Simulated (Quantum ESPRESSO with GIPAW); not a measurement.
## SrZrO3: NMR parameters from first principles

Aim: the magnetic shielding of every site in SrZrO3.

Method: DFT, PBEsol, plane-wave PAW (pslibrary 1.0.0 recipes), scalar-relativistic, GIPAW; a patched development version of the program, in Quantum ESPRESSO with GIPAW 8.0dev (patched build).

## (1) Set-up

Symmetry: I4/mcm, No. 140, tetragonal system. Conventional cell: a = 5.770 Å, b = 5.770 Å, c = 8.369 Å, α = 90.00°, β = 90.00°, γ = 90.00°. Nearest to Zr lie 6 O at 2.09 Å. Nearest to Sr lie 12 O at 2.61 to 3.27 Å. Nearest to O lie 2 Zr at 2.09 Å and 4 Sr at 2.88 Å. O has 2 Zr at 2.09 Å and 4 Sr at 2.61 to 3.27 Å nearest. Farther neighbours and most contacts between anions are not listed.

The cell is a computed entry of the Materials Project; it need not be the form that is stable at ambient conditions.

## (2) Ground state

First the ground state. The response equations take the occupied wavefunctions as exact, so conv_thr is set much tighter than for an energy. No empty states are asked for: the response is solved without them. The mesh has a spacing of 0.31 Å⁻¹ at most. The PAW files were made with ld1.x from the pslibrary 1.0.0 recipes, with GIPAW reconstruction switched on.

The input, scf.in:

```
&control
  calculation = 'scf'
  prefix = 'x'
  outdir = './tmp/'
  pseudo_dir = './'
/
&system
  ibrav = 0
  nat = 10
  ntyp = 3
  ecutwfc = 55
  ecutrho = 330
  nbnd = 40
/
&electrons
  conv_thr = 1.0d-10
  mixing_beta = 0.7
  electron_maxstep = 100
/
ATOMIC_SPECIES
  Zr 91.224 Zr.pbesol-spn-kjpaw_psl.1.0.0-gipaw.UPF
  Sr 87.620 Sr.pbesol-spn-kjpaw_psl.1.0.0-gipaw.UPF
  O 15.999 O.pbesol-n-kjpaw_psl.1.0.0-gipaw.UPF
CELL_PARAMETERS angstrom
  -2.88483658 2.88483658 4.18428812
  2.88483658 -2.88483658 4.18428812
  2.88483658 2.88483658 -4.18428812
ATOMIC_POSITIONS crystal
  Zr 0.50000000 0.50000000 0.00000000
  Zr 0.00000000 0.00000000 0.00000000
  Sr 0.25000000 0.75000000 0.50000000
  Sr 0.75000000 0.25000000 0.50000000
  O 0.75000000 0.75000000 0.00000000
  O 0.25000000 0.25000000 0.00000000
  O 0.80823195 0.30823195 0.11646390
  O 0.30823195 0.19176805 0.50000000
  O 0.69176805 0.80823195 0.50000000
  O 0.19176805 0.69176805 0.88353610
K_POINTS automatic
  5 5 5 0 0 0
```

Started as:

```bash
$ mpirun -np 4 pw.x -nk 4 -in scf.in > scf.out
```

The log of the run:

```text
using ibrav=0 with symmetry is DISCOURAGED, use correct ibrav instead

     bravais-lattice index     =            0
     lattice parameter (alat)  =      11.0436  a.u.
     unit-cell volume          =     939.9843 (a.u.)^3
     number of atoms/cell      =           10
     number of atomic types    =            3
     number of electrons       =        80.00
     number of Kohn-Sham states=           40
     kinetic-energy cutoff     =      55.0000  Ry
     charge density cutoff     =     330.0000  Ry
     scf convergence threshold =      1.0E-10
     mixing beta               =       0.7000
     number of iterations used =            8  plain     mixing
     Exchange-correlation= SLA-PW-PSX-PSC
                           (   1   4  10   8   0   0   0)
[...]
Zr               12.00    91.22400     Zr( 1.00)
     Sr               10.00    87.62000     Sr( 1.00)
     O                 6.00    15.99900     O ( 1.00)

     16 Sym. Ops., with inversion, found ( 8 have fractional translation)
[...]
number of k points=    18
[...]
Dense  grid:    95169 G-vectors     FFT dimensions: (  64,  64,  64)

     Smooth grid:    51741 G-vectors     FFT dimensions: (  54,  54,  54)

     Check: negative core charge=   -0.000004

     Initial potential from superposition of free atoms

     starting charge      79.9819, renormalised to      80.0000
     Starting wfcs are   66 randomized atomic wfcs

     Self-consistent Calculation

     iteration #  1     ecut=    55.00 Ry     beta= 0.70
     Davidson diagonalization with overlap
     ethr =  1.00E-02,  avg # of iterations =  1.0

     total energy              =   -1365.32441487 Ry
     estimated scf accuracy    <       3.49371008 Ry

     iteration #  2     ecut=    55.00 Ry     beta= 0.70
     Davidson diagonalization with overlap
     ethr =  4.37E-03,  avg # of iterations =  6.9

     total energy              =   -1366.72108697 Ry
     estimated scf accuracy    <       5.69090039 Ry

     iteration #  3     ecut=    55.00 Ry     beta= 0.70
     Davidson diagonalization with overlap
     ethr =  4.37E-03,  avg # of iterations =  2.0

     total energy              =   -1366.41192057 Ry
     estimated scf accuracy    <       1.22099053 Ry

[...]
total energy              =   -1367.49057968 Ry
[...]
iteration # 51     ecut=    55.00 Ry     beta= 0.70
     Davidson diagonalization with overlap
     ethr =  4.79E-13,  avg # of iterations =  5.7

     total energy              =   -1367.49057968 Ry
     estimated scf accuracy    <          7.2E-10 Ry

     iteration # 52     ecut=    55.00 Ry     beta= 0.70
     Davidson diagonalization with overlap
     ethr =  4.79E-13,  avg # of iterations =  6.2

     End of self-consistent calculation
     [one-electron energies left out]

!    total energy              =   -1367.49057968 Ry
     total all-electron energy =    -27999.385049 Ry
     estimated scf accuracy    <          2.2E-11 Ry

     The total energy is the sum of the following terms:
     one-electron contribution =    -101.55362458 Ry
     hartree contribution      =     100.29837435 Ry
     xc contribution           =    -116.89313590 Ry
     ewald contribution        =    -406.43955327 Ry
     one-center paw contrib.   =    -842.90264029 Ry

     convergence has been achieved in  52 iterations
[...]
JOB DONE.
```

Elapsed: 3.4 min, on 4 MPI ranks of Arm Neoverse V2, shared host; peak memory 0.9 GiB; 13 min of CPU time.

It converged in 52 cycles to an estimated accuracy of 2e-11 Ry, on 18 irreducible k-points.

## (3) Magnetic response

A uniform field breaks periodicity, so gipaw.x applies it as a wave of small q and takes the limit. It solves for the first-order states, builds the induced current and gets the field at each nucleus by Biot–Savart; the PAW spheres add what the smooth waves miss near the nuclei. pawproj makes the reconstruction use the PAW data sets' own projectors.

The input, nmr.in:

```
&inputgipaw
  job = 'nmr'
  prefix = 'x'
  tmp_dir = './tmp/'
  restart_mode = 'from_scratch'
  verbosity = 'low'
  q_gipaw = 0.01
  spline_ps = .true.
  conv_threshold = 1.0d-11
  use_nmr_macroscopic_shape = .false.
  pawproj(1) = .true.
  pawproj(2) = .true.
  pawproj(3) = .true.
/
```

Started as:

```bash
$ mpirun -np 4 gipaw.x -in nmr.in > nmr.out
```

The log of the run:

```text
[banner, memory and clock lines left out]
[a note of our patched build left out]

     Parallelizing q-star over 1 images

     IMPORTANT: XC functional enforced from input :
     Exchange-correlation= PBESOL
                           (   1   4  10   8   0   0   0)
     Any further DFT definition will be discarded
     Please, verify this is what you really want

     Check: negative core charge=   -0.000004
[...]
projs nearly linearly dependent: l=0  n1,n2= 1, 2  s=  0.99376748
[...]
projs nearly linearly dependent: l=0  n1,n2= 1, 2  s=  0.99265140
[...]
alpha_pv=     93.3761 eV

     spline_ps is .false., expect some extrapolation errors

     q-space interpolation up to    66.00 Rydberg

     GIPAW job: nmr
     NMR macroscopic correction: no
[...]
Computing the magnetic susceptibility     isolve=0    ethr=  0.1000E-10
     Starting from scratch
     k-point #    1 of    18      pool #  1    cpu time:       1.4
[...]
End of magnetic susceptibility calculation

     f-sum rule (1st term):
           -83.7849          0.0000          0.0000
             0.0000        -83.7849          0.0000
            -0.0000         -0.0000        -83.7806

     f-sum rule (2nd term):
            -1.1616         -0.0000         -0.0000
             0.0000         -1.1616          0.0000
            -0.0000          0.0000         -1.1656

     f-sum rule (should be   -84.9412):
           -84.9466          0.0000          0.0000
             0.0000        -84.9466          0.0000
            -0.0000         -0.0000        -84.9462

[... susceptibilities left out ...]
     Contributions to the NMR chemical shifts: -------------------------------

     Macroscopic shape contribution in ppm:                    0.00
             0.0000          0.0000          0.0000
             0.0000          0.0000          0.0000
             0.0000          0.0000          0.0000

     Core contribution in ppm:

     Atom  1  Zr  pos: (  0.000000  0.000000  0.715992)  core sigma:        3666.73
     Atom  2  Zr  pos: (  0.000000  0.000000  0.000000)  core sigma:        3666.73
     Atom  3  Sr  pos: (  0.493637 -0.000000  0.357996)  core sigma:        3439.71
     Atom  4  Sr  pos: (  0.000000  0.493637  0.357996)  core sigma:        3439.71
     Atom  5  O   pos: (  0.000000 -0.000000  1.073988)  core sigma:         270.50
     Atom  6  O   pos: (  0.000000  0.000000  0.357996)  core sigma:         270.50
     Atom  7  O   pos: ( -0.189328  0.304309  0.715992)  core sigma:         270.50
     Atom  8  O   pos: (  0.189328  0.304309  0.000000)  core sigma:         270.50
     Atom  9  O   pos: (  0.304309  0.189328  0.715992)  core sigma:         270.50
     Atom 10  O   pos: (  0.682965  0.189328 -0.000000)  core sigma:         270.50

     Bare contribution in ppm:

     Atom  1  Zr  pos: (  0.000000  0.000000  0.715992)  bare sigma:         -42.37
[...]
Atom  2  Zr  pos: (  0.000000  0.000000  0.000000)  bare sigma:         -42.37
[...]
Atom  3  Sr  pos: (  0.493637 -0.000000  0.357996)  bare sigma:         103.96
[...]
Atom  4  Sr  pos: (  0.000000  0.493637  0.357996)  bare sigma:         103.96
[...]
Atom  5  O   pos: (  0.000000 -0.000000  1.073988)  bare sigma:         -43.27
[...]
Atom  6  O   pos: (  0.000000  0.000000  0.357996)  bare sigma:         -43.27
[...]
Atom  7  O   pos: ( -0.189328  0.304309  0.715992)  bare sigma:         -48.56
[...]
Atom  8  O   pos: (  0.189328  0.304309  0.000000)  bare sigma:         -48.56
[...]
Atom  9  O   pos: (  0.304309  0.189328  0.715992)  bare sigma:         -48.56
[...]
Atom 10  O   pos: (  0.682965  0.189328 -0.000000)  bare sigma:         -48.56
[...]
Diamagnetic contribution in ppm:

     Atom  1  Zr  pos: (  0.000000  0.000000  0.715992)  dia sigma:         -27.46
[...]
Atom  2  Zr  pos: (  0.000000  0.000000  0.000000)  dia sigma:         -27.46
[...]
Atom  3  Sr  pos: (  0.493637 -0.000000  0.357996)  dia sigma:         -26.15
[...]
Atom  4  Sr  pos: (  0.000000  0.493637  0.357996)  dia sigma:         -26.15
[...]
Atom  5  O   pos: (  0.000000 -0.000000  1.073988)  dia sigma:          17.41
[...]
Atom  6  O   pos: (  0.000000  0.000000  0.357996)  dia sigma:          17.41
[...]
Atom  7  O   pos: ( -0.189328  0.304309  0.715992)  dia sigma:          17.46
[...]
Atom  8  O   pos: (  0.189328  0.304309  0.000000)  dia sigma:          17.46
[...]
Atom  9  O   pos: (  0.304309  0.189328  0.715992)  dia sigma:          17.46
[...]
Atom 10  O   pos: (  0.682965  0.189328 -0.000000)  dia sigma:          17.46
[...]
Paramagnetic contribution in ppm:

     Atom  1  Zr  pos: (  0.000000  0.000000  0.715992)  para sigma:       -3116.21
[...]
Atom  2  Zr  pos: (  0.000000  0.000000  0.000000)  para sigma:       -3116.21
[...]
Atom  3  Sr  pos: (  0.493637 -0.000000  0.357996)  para sigma:       -1428.83
[...]
Atom  4  Sr  pos: (  0.000000  0.493637  0.357996)  para sigma:       -1428.83
[...]
Atom  5  O   pos: (  0.000000 -0.000000  1.073988)  para sigma:        -162.69
[...]
Atom  6  O   pos: (  0.000000  0.000000  0.357996)  para sigma:        -162.69
[...]
Atom  7  O   pos: ( -0.189328  0.304309  0.715992)  para sigma:        -176.17
[...]
Atom  8  O   pos: (  0.189328  0.304309  0.000000)  para sigma:        -176.17
[...]
Atom  9  O   pos: (  0.304309  0.189328  0.715992)  para sigma:        -176.17
[...]
Atom 10  O   pos: (  0.682965  0.189328 -0.000000)  para sigma:        -176.17
[...]
Paramagnetic US occ-occ contribution in ppm:

     Atom  1  Zr  pos: (  0.000000  0.000000  0.715992)  para_oo sigma:         -14.00
[...]
Atom  2  Zr  pos: (  0.000000  0.000000  0.000000)  para_oo sigma:         -14.00
[...]
Atom  3  Sr  pos: (  0.493637 -0.000000  0.357996)  para_oo sigma:          -2.66
[...]
Atom  4  Sr  pos: (  0.000000  0.493637  0.357996)  para_oo sigma:          -2.66
[...]
Atom  5  O   pos: (  0.000000 -0.000000  1.073988)  para_oo sigma:           0.85
[...]
Atom  6  O   pos: (  0.000000  0.000000  0.357996)  para_oo sigma:           0.85
[...]
Atom  7  O   pos: ( -0.189328  0.304309  0.715992)  para_oo sigma:           0.88
[...]
Atom  8  O   pos: (  0.189328  0.304309  0.000000)  para_oo sigma:           0.88
[...]
Atom  9  O   pos: (  0.304309  0.189328  0.715992)  para_oo sigma:           0.88
[...]
Atom 10  O   pos: (  0.682965  0.189328 -0.000000)  para_oo sigma:           0.88
[...]
Paramagnetic US L_R Q_R contribution in ppm:

     Atom  1  Zr  pos: (  0.000000  0.000000  0.715992)  para_lq sigma:        1009.54
[...]
Atom  2  Zr  pos: (  0.000000  0.000000  0.000000)  para_lq sigma:        1009.54
[...]
Atom  3  Sr  pos: (  0.493637 -0.000000  0.357996)  para_lq sigma:         803.08
[...]
Atom  4  Sr  pos: (  0.000000  0.493637  0.357996)  para_lq sigma:         803.08
[...]
Atom  5  O   pos: (  0.000000 -0.000000  1.073988)  para_lq sigma:        -213.48
[...]
Atom  6  O   pos: (  0.000000  0.000000  0.357996)  para_lq sigma:        -213.48
[...]
Atom  7  O   pos: ( -0.189328  0.304309  0.715992)  para_lq sigma:        -212.79
[...]
Atom  8  O   pos: (  0.189328  0.304309  0.000000)  para_lq sigma:        -212.79
[...]
Atom  9  O   pos: (  0.304309  0.189328  0.715992)  para_lq sigma:        -212.79
[...]
Atom 10  O   pos: (  0.682965  0.189328 -0.000000)  para_lq sigma:        -212.79
[...]
Total NMR chemical shifts in ppm: ---------------------------------------
     (adopting the Simpson convention for anisotropy and asymmetry)-----------

     Atom  1  Zr  pos: (  0.000000  0.000000  0.715992)  Total sigma:        1476.24
          1480.2432         -5.7024          0.0000
             5.7024       1480.2432          0.0000
             0.0000          0.0000       1468.2305

     Zr      1    anisotropy:    -12.01    eta:    0.0000
[...]
Atom  2  Zr  pos: (  0.000000  0.000000  0.000000)  Total sigma:        1476.24
[... its tensor is left out ...]
     Atom  3  Sr  pos: (  0.493637 -0.000000  0.357996)  Total sigma:        2889.11
          2876.7422         -0.0000         -0.0000
            -0.0000       2876.7422         -0.0000
            -0.0000         -0.0000       2913.8418

     Sr      3    anisotropy:     37.10    eta:    0.0000
[...]
Atom  4  Sr  pos: (  0.000000  0.493637  0.357996)  Total sigma:        2889.11
[... its tensor is left out ...]
     Atom  5  O   pos: (  0.000000 -0.000000  1.073988)  Total sigma:        -130.68
          -227.1185         -0.0000         -0.0000
            -0.0000       -227.1185         -0.0000
            -0.0000         -0.0000         62.2081

     O       5    anisotropy:    289.33    eta:    0.0000
[...]
Atom  6  O   pos: (  0.000000  0.000000  0.357996)  Total sigma:        -130.68
[... its tensor is left out ...]
     Atom  7  O   pos: ( -0.189328  0.304309  0.715992)  Total sigma:        -148.68
          -103.7537       -155.4590          0.0000
          -155.4590       -103.7537         -0.0000
             0.0000          0.0000       -238.5215

     O       7    anisotropy:    300.57    eta:    0.1033
[...]
Atom  8  O   pos: (  0.189328  0.304309  0.000000)  Total sigma:        -148.68
[... its tensor is left out ...]
     Atom  9  O   pos: (  0.304309  0.189328  0.715992)  Total sigma:        -148.68
[... its tensor is left out ...]
     Atom 10  O   pos: (  0.682965  0.189328 -0.000000)  Total sigma:        -148.68
[... its tensor is left out ...]
```

Wall time 21 min (4 MPI ranks); peak memory 0.49 GiB.

The f-sum rule is met to 0.0054 of 84.9 (0.006 %). Converged shieldings require that this miss be small, but a small miss does not prove them.

From the symmetric part of each tensor, with principal values σ11 ≤ σ22 ≤ σ33: σ_iso is their mean, the span is σ33 − σ11 and the skew 3(σ_iso − σ22)/span. (gipaw.x prints an anisotropy in another convention.)

```csv
site,atom no.,atoms in cell,σ_iso (ppm),span (ppm),skew
Zr,1,2,1476,12,-1.00
Sr,3,2,2889,37,1.00
O(1),5,2,-130.7,289.3,1.00
O(2),7,4,-148.7,310.9,0.87
```

The macroscopic shape term is switched off. For a spherical sample the valence susceptibility of this run would add about 6 ppm to every site, a rough estimate, since the susceptibility converges slowly and lacks part of the PAW terms. Differences within the crystal don't depend on it, but shieldings of different compounds can't be compared to better than a few ppm without it.

An axis of order three or more runs through Zr, Sr and O(1), so two principal values coincide and the skew is ±1. In this run the largest span is that of O(2) (site symmetry m2m), with principal values -259.2, -238.5 and 51.7 ppm.

17O, 91Zr and 87Sr also have a quadrupolar coupling here. It is not given: on PAW files the efg job of this gipaw.x leaves out the augmentation charge of neighbouring atoms and can miss by tens of per cent.

## (4) NMR parameters by site

Covalently bonded atoms count as neighbours within 1.18 times the sum of their radii. Otherwise a cation's neighbours lie within 1.2 times its shortest bond (1.3 for large cations, each anion's radius taken off where they differ), and an anion's are the cations that count it.

```
site  atom no.  atoms in cell     surroundings     bonds (Å)  σ_iso (ppm)
  Zr         1              2             ZrO6         2.094         1476
  Sr         3              2            SrO12  2.61 to 3.27         2889
O(1)         5              2  bound to Zr2Sr4  2.09 to 2.88       -130.7
O(2)         7              4  bound to Zr2Sr4  2.09 to 3.27       -148.7
```

The 2 O sites spread over 18.0 ppm in shielding, from O(2) (least shielded) to O(1).

## (5) Cost against result

Each row names what was changed: another cutoff tests the basis.

Changes of σ_iso (ppm) against the run above (PBEsol, cutoffs 55 and 330 Ry, mesh 5×5×5, 1.6 h). Times are CPU times of pw.x and gipaw.x together, on 4 MPI ranks of Arm Neoverse V2, shared host; on a shared host they are rough.

```csv
run,CPU time,f-sum miss,Zr,Sr,O(1),O(2)
cutoffs 45 and 330 Ry,52 min,0.0095,-3.3,-0.3,-0.4,-0.4
```

## (6) Summary of results

| Item | Value |
| --- | --- |
| 17O shielding without shape term | -148.7, -130.7 ppm |
| 91Zr shielding without shape term | 1476 ppm |
| 87Sr shielding without shape term | 2889 ppm |

In words: 17O has 2 sites, in the ratio 2:1: O(2) (bound to Zr2Sr4) at a shielding of -148.7 and O(1) (bound to Zr2Sr4) at a shielding of -130.7 ppm, shape term left out. A shift needs a reference, δ = σ_ref − σ, fixed on measured compounds; for 17O of this kind at this level too few were at hand, or they scattered too widely about a line, so none is given. A finer mesh and a higher cutoff were not carried through on these files. The cheaper run with cutoffs 45 and 330 Ry takes about 55 % of the time and is off by 0.43 ppm on O(1), and by 3.4 ppm at most. The scalar-relativistic files are used with non-relativistic response operators, which weighs most on the heavy atoms' own shieldings. This build of gipaw.x prints that it is not audited and that its numbers are no references by themselves. It also reports spline_ps as false although the input sets it; why was not traced.

[Banner, clock, file and message-heading lines were taken out of the pw.x and gipaw.x logs.]

[Logs are printed without paths, hosts, clocks, repeated set-up lines and the standing remarks that a program may print on its own settings, such as how far it seeks lower states.]

[Hosts, paths, dates, database ids (printed as entryN), source tags and the programs' standing remarks are cut or masked in the printed files.]

[Where no reference line passes its bar on scatter, no shift is given, so a measured shift of this compound may stand uncompared.]
